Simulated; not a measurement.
# Sc_Zr in ZrO2 (P2_1/c): charge-transition levels and formation energies

Wanted: the transition levels of a substitutional impurity in ZrO2 (P2_1/c), from a cell of 96 host atoms with 1 Zr taken out and 1 Sc put in.

Calculated with an electronic-structure code; place-levels on r2SCAN runs: charge-transition levels and formation energies with image-charge correction and potential alignment at the atomic sites; PAW set soft_1.

## (1) Set-up

The cell holds 96 atoms: 31 Zr, 64 O and 1 Sc. Its edges and angles: a = 10.304 Å, b = 10.454 Å, c = 10.658 Å, α = 90.0°, β = 99.4°, γ = 90.0°. It derives from ZrO2 (space group P2_1/c). Nearest the centre at fractional (0.638, 0.521, 0.605): Sc88 at 0.00 Å, O90 at 2.05 Å, O24 at 2.07 Å, O68 at 2.15 Å, O77 at 2.16 Å, O91 at 2.17 Å, O93 at 2.26 Å, O58 at 2.27 Å.

Screening for the image-charge correction: ε∞ = principal values (4.99, 5.46, 5.48), ε0 = principal values (17.55, 22.75, 24.92), computed on the host (DFPT, PBEsol, on the r2SCAN cell), and a cell off the functional's own equilibrium shifts the ionic part.

The cell's shortest repeat is 10.3 Å.

## (2) The runs of each charge state

Levels follow from differences of total energies between charge states, each relaxed by itself.

Each atom starts 0.05 Å or so off its site in a random direction. Forces are taken at one point at (¼, ¼, ¼). The cell holds 1 electron more than the neutral one, with a uniform background that keeps it neutral on the whole.

The sampling was tested on the host first: at the k-points planned (1x1x1 shifted 0.25 0.25 0.25) its energy lies 0.000 eV an atom from the dense-mesh value, under the bound of 0.02 eV set for this test; that bounds the host's error, not the defect's.

One state's input; the others differ in charge, spin, start and seed, and in occupations where the table says so.

Input file qm1.relax/input.yaml:

```yaml
crystal:
  lattice:
    - [10.30448712, 0.0, 0.00352834]
    - [0.0, 10.45403705, 0.0]
    - [-1.74354127, 0.0, 10.51483505]
  atoms:
    - { symbol: Zr, position: [0.36192815, 0.47894413, 0.39512011] }
    - { symbol: Zr, position: [0.36192815, 0.27105587, 0.14512011] }
[... 8 atom lines left out ...]
    - { symbol: O, position: [0.4653976, 0.33315554, 0.32798761] }
[... 11 atom lines left out ...]
    - { symbol: O, position: [0.4653976, 0.33315554, 0.82798761] }
    - { symbol: O, position: [0.4653976, 0.41684446, 0.57798761] }
[... 18 atom lines left out ...]
    - { symbol: O, position: [0.27519842, 0.62868602, 0.51104655] }
[... 5 atom lines left out ...]
    - { symbol: Zr, position: [0.86192815, 0.47894413, 0.39512011] }
[... 8 atom lines left out ...]
    - { symbol: O, position: [0.72480158, 0.37131398, 0.48895345] }
[... 2 atom lines left out ...]
    - { symbol: Zr, position: [0.86192815, 0.47894413, 0.89512011] }
    - { symbol: Zr, position: [0.86192815, 0.27105587, 0.64512011] }
[... 5 atom lines left out ...]
    - { symbol: O, position: [0.72480158, 0.37868602, 0.73895345] }
[... 3 atom lines left out ...]
    - { symbol: O, position: [0.9653976, 0.41684446, 0.57798761] }
[... 2 atom lines left out ...]
    - { symbol: Zr, position: [0.63807185, 0.72894413, 0.35487989] }
[... 1 atom line left out ...]
    - { symbol: O, position: [0.5346024, 0.58315554, 0.42201239] }
[... 8 atom lines left out ...]
    - { symbol: Zr, position: [0.86192815, 0.77105587, 0.64512011] }
    - { symbol: Zr, position: [0.63807185, 0.72894413, 0.85487989] }
    - { symbol: Sc, position: [0.63807185, 0.52105587, 0.60487989] }
    - { symbol: O, position: [0.5346024, 0.58315554, 0.92201239] }
    - { symbol: O, position: [0.5346024, 0.66684446, 0.67201239] }
    - { symbol: O, position: [0.77519842, 0.62868602, 0.51104655] }
[... 1 atom line left out ...]
    - { symbol: O, position: [0.77519842, 0.62131398, 0.76104655] }
[... 2 atom lines left out ...]
    - { symbol: O, position: [0.9653976, 0.91684446, 0.57798761] }
  host:
    repeats: [2, 2, 2]
    atoms:
      - { symbol: Zr, position: [0.7238563, 0.95788826, 0.79024022] }
      - { symbol: Zr, position: [0.7238563, 0.54211174, 0.29024022] }
      # ... 10 more atoms of the perfect host
total_charge: -1
basis:
  ecutwfc: 500
  xc_grid: 2
hamiltonian:
  xc: r2scan
  pseudopotentials: { kind: paw, paw: { folder: soft_1 } }
kpoints:
  mp_grid: { grid: [1, 1, 1], shift: [0.25, 0.25, 0.25] }
scf:
  occupations: { method: fixed }
  max_iter: 60
output:
  forces: true
  charged_corrections:
    epsilon: [[5.41, 0.0, 0.17], [0.0, 5.46, 0.0], [0.17, 0.0, 5.06]]
    static_epsilon: [[24.57, 0.0, 1.56], [0.0, 22.75, 0.0], [1.56, 0.0, 17.9]]
    defect_position: [0.638072, 0.521056, 0.60488]
relax:
  f_tol: 0.02
  max_steps: 80
  random_displacement: { amplitude: 0.05, seed: 7277 }
checkpoint:
  write: "../qm1.relax.run"
  compress: false
  write_wavefunctions: true
  write_every: 100000
```

On the command line:

```sh
> dft run input.yaml --threads 8 --pin off --max-ram 15073MiB --backend cpu --events-out ev --progress --plain --runs-dir out
```

Defect states can disperse in a cell of this size, so the energy is taken again at a 2×2×2 shifted mesh, on the relaxed structure.

The run of this state that the levels use, under r2SCAN:

Input file qm1.point/input.yaml:

```yaml
crystal:
  checkpoint: "../qm1.relax.run"
  host: checkpoint
total_charge: -1
basis:
  ecutwfc: 500
  xc_grid: 2
hamiltonian:
  xc: r2scan
  pseudopotentials: { kind: paw, paw: { folder: soft_1 } }
kpoints:
  mp_grid: { grid: [2, 2, 2], shift: [0.5, 0.5, 0.5] }
scf:
  occupations: { method: fermi_dirac, width: 0.01 }
  max_iter: 60
output:
  forces: true
  eigenvalues: true
  charged_corrections:
    epsilon: [[5.41, 0.0, 0.17], [0.0, 5.46, 0.0], [0.17, 0.0, 5.06]]
    static_epsilon: [[24.57, 0.0, 1.56], [0.0, 22.75, 0.0], [1.56, 0.0, 17.9]]
    defect_position: [0.638072, 0.521056, 0.60488]
  eigenstates: { localisation: true }
  populations: true
  band_densities: [{ bands: [v1, v1] }, { bands: [c1, c1] }]
  write_density: true
  write_potential: true
  volumetric_format: npy
  elf: true
checkpoint:
  read: "../qm1.relax.run"
  write: "../qm1.point.run"
  compress: false
  write_wavefunctions: false
  write_every: 100000
```

Relaxations under r2SCAN at one point at (¼, ¼, ¼); times on 8 threads of Arm Neoverse V2, shared host:

| charge | moment (μB) | occupations | outcome | steps | largest displacement against the far atoms (Å) | time |
| --- | --- | --- | --- | --- | --- | --- |
| −1 | 0 | fixed | converged | 7 | 0.04 | 2.8 min |
| 0 | 1 | fixed | converged | 9 | 0.04 | 9.2 min |
| +1 | 0 | fixed | converged | 7 | 0.04 | 3.9 min |
| +1 | 2 | fixed | converged | 7 | 0.05 | 6.5 min |

Single points under r2SCAN at a 2×2×2 shifted mesh; times on 8 threads of Arm Neoverse V2, shared host:

| charge | moment (μB) | occupations | outcome | time |
| --- | --- | --- | --- | --- |
| −1 | 0 | fermi-dirac | converged | 2.1 min |
| 0 | 1 | fermi-dirac | converged | 6.4 min |
| +1 | 0 | fermi-dirac | converged | 3.1 min |
| +1 | 2 | fermi-dirac | converged | 6.7 min |

Distances (Å) from Sc88 to the nearest atoms after relaxation with r2SCAN:

```
charge  moment (μB)      1.      2.      3.      4.      5.      6.
    −1            0  O 2.07  O 2.07  O 2.16  O 2.19  O 2.21  O 2.28
     0            1  O 2.07  O 2.09  O 2.17  O 2.18  O 2.20  O 2.25
    +1            0  O 2.07  O 2.08  O 2.17  O 2.18  O 2.20  O 2.26
    +1            2  O 2.07  O 2.08  O 2.17  O 2.18  O 2.20  O 2.26
```

## (3) Placing the levels, r2SCAN

A charged cell interacts with its images and the background, and its potential has another zero than the host's. place-levels removes the first by a point-charge model, screened by the static dielectric constant since the ions have relaxed around the charge, and the second by comparing potentials at atoms far from the defect.

The host is a run of the defect-free crystal in the same cutoffs, grids and k-points, so that basis and sampling errors cancel in part in the differences. The host is run in a cell of 12 atoms on a matching mesh. Its band edges are searched through the zone by a band path, so the gap is smaller than, or equal to, that on the mesh. Chemical potentials are energies per atom of Zr (hcp) and Sc (hcp), run with the same functional and cutoff.

Input file levels.point.yaml:

```yaml
host:
  run: host.point.run
states: [qm1.point.run, q0_M1.point.run, qp1.point.run, qp1_M2.point.run]
geometry_from:
  qm1.point.run: qm1.relax.run
  q0_M1.point.run: q0_M1.relax.run
  qp1.point.run: qp1.relax.run
  qp1_M2.point.run: qp1_M2.relax.run
  host.point.run: host.relax.run
chemical_potentials:
  Zr:
    energy: -4195.051571
    dataset: "<sha256 of the dataset>"
  Sc:
    energy: -2140.560492
    dataset: <sha256 of the dataset>
epsilon:
  - [5.41, 0.0, 0.17]
  - [0.0, 5.46, 0.0]
  - [0.17, 0.0, 5.06]
static_epsilon:
  - [24.57, 0.0, 1.56]
  - [0.0, 22.75, 0.0]
  - [1.56, 0.0, 17.9]
vertical:
  - { from: qm1.point.run, to: qm1.point_neutral.run }
  - { from: qp1.point.run, to: qp1.point_neutral.run }
  - { from: qp1_M2.point.run, to: qp1_M2.point_neutral.run }
```

On the command line:

```sh
> dft place-levels levels.point.yaml -- --threads 8 --pin off --max-ram 15073MiB
```

Numbers of over 12 decimals in the logs are rounded to 6 here.

What it wrote:

```text
[... repeated set-up lines and file paths are left out, and long positions are rounded to six places ...]
(+1/0) 0.041 eV beneath the valence edge (-0.063 eV without the band-filling correction), in the valence band
(0/-1) 0.047 eV above the valence edge, 4.111 eV under the conduction edge
formation energy of charge +1: +2.831 eV with the Fermi level at the valence edge
formation energy of charge 0: +2.790 eV with the Fermi level at the valence edge
formation energy of charge -1: +2.837 eV with the Fermi level at the valence edge
vertical -1 to 0: no energy, since no alignment is typed
  the change from vertical[0].from (qm1.point.run) to vertical[0].to (qm1.point_neutral.run): by its potential at epsilon [[5.41, 0, 0.17], [0, 5.46, 0], [0.17, 0, 5.06]] it stands at 0.503 0.581 0.608, with an rms radius of about 6.7 Å (3.5 4.2 3.8 Å across [...]
vertical +1 to 0: no energy, since no alignment is typed
  the change from vertical[1].from (qp1.point.run) to vertical[1].to (qp1.point_neutral.run): by its potential at epsilon [[5.41, 0, 0.17], [0, 5.46, 0], [0.17, 0, 5.06]] it is spread over the cell along a vector, with an rms radius of about 7.8 Å (3.0 5.0 [...]
vertical +1 to 0: no energy, since no alignment is typed
  the change from vertical[2].from (qp1_M2.point.run) to vertical[2].to (qp1_M2.point_neutral.run): by its potential at epsilon [[5.41, 0, 0.17], [0, 5.46, 0], [0.17, 0, 5.06]] it stands at 0.001 0.570 0.617, with an rms radius of about 6.2 Å (2.9 4.1 3.6 Å [...]
  edges by r2scan, gap 4.159 eV; the host is sampled to repeats of 27.12 Å
  the defect's cells are sampled to repeats of 27.12 Å, like sampling
  charge +1: -168776.9479 eV with its correction of -0.093 eV, at epsilon [[24.57, 0, 1.56], [0, 22.75, 0], [1.56, 0, 17.9]], aligned at sites: -0.1830 eV, mean over 48 atomic sites at or beyond 5.15 Å from the defect at [0.6381, 0.5211, 0.6049], with [...]
  charge 0: +0.000 eV for its dipole among its images, +0.032 omitted
  charge -1: -168756.9141 eV with its correction of +0.165 eV, at epsilon [[24.57, 0, 1.56], [0, 22.75, 0], [1.56, 0, 17.9]], aligned at sites: -0.0741 eV, mean over 48 atomic sites at or beyond 5.15 Å from the defect at [0.6381, 0.5211, 0.6049], with [...]
  charge +1: states[2] (qp1.point.run) stands 0.097 eV higher, with a moment of 0.00 μB against 2.00
  states[2] (qp1.point.run): levels filled in part (TS 0.021 eV): its energy is of no whole electron's
  of states[3] (qp1_M2.point.run): it parts from the run at its places by a charge that spreads by about 4.1 Å along one vector (1.8 Å or more is wide), by its potential at epsilon [[5.41, 0, 0.17], [0, 5.46, 0], [0.17, 0, 5.06]], taken for that of held ions [...]
  of states[1] (q0_M1.point.run): stability_check_not_made
  of states[0] (qm1.point.run): it parts from the run at its places by a charge that spreads by about 4.2 Å along one vector (1.8 Å or more is wide), by its potential at epsilon [[5.41, 0, 0.17], [0, 5.46, 0], [0.17, 0, 5.06]], taken for that of held ions [...]
  of states[2] (qp1.point.run): it parts from the run at its places by a charge that spreads by about 5 Å along one vector (1.8 Å or more is wide), by its potential at epsilon [[5.41, 0, 0.17], [0, 5.46, 0], [0.17, 0, 5.06]], taken for that of held ions (one [...]
  of vertical[0].from (qm1.point.run): it parts from the run at its places by a charge that spreads by about 4.2 Å along one vector (1.8 Å or more is wide), by its potential at epsilon [[5.41, 0, 0.17], [0, 5.46, 0], [0.17, 0, 5.06]], taken for that of held [...]
  vertical[0].to (qm1.point_neutral.run): levels filled in part (TS 0.010 eV): its energy is of no whole electron's
  of vertical[0].to (qm1.point_neutral.run): stability_check_not_made
  vertical[1].from (qp1.point.run): levels filled in part (TS 0.021 eV): its energy is of no whole electron's
  of vertical[1].from (qp1.point.run): it parts from the run at its places by a charge that spreads by about 5 Å along one vector (1.8 Å or more is wide), by its potential at epsilon [[5.41, 0, 0.17], [0, 5.46, 0], [0.17, 0, 5.06]], taken for that of held [...]
  vertical[1].to (qp1.point_neutral.run): levels filled in part (TS 0.007 eV): its energy is of no whole electron's
  of vertical[1].to (qp1.point_neutral.run): stability_check_not_made
  of vertical[2].from (qp1_M2.point.run): stability_check_not_made; [...]
  vertical[2].to (qp1_M2.point_neutral.run): levels filled in part (TS 0.011 eV): its energy is of no whole electron's
  of vertical[2].to (qp1_M2.point_neutral.run): it set out from the moments of a save, which an earlier run chose (saved_moments_taken); stability_check_not_made
```

It took 0.46 s on 8 threads of Arm Neoverse V2, shared host.

(Part 1 of 2 ends here.)

[Logs are printed without paths, hosts, clocks, repeated set-up lines and the standing remarks that a program may print on its own settings, such as how far it seeks lower states.]

[Hosts, paths, dates, database ids (printed as entryN), source tags and the programs' standing remarks are cut or masked in the printed files.]

[Where a table of states has a column of steps, it counts the stored structures, which are thinned; the runs took as many ionic steps or more.]

[A defect's name tells the site on which it was built; relaxed atoms can leave that site.]

[For some hosts the program warned that the k-mesh of the response run may be too coarse for force constants and the static dielectric constant; such warnings are not shown here.]
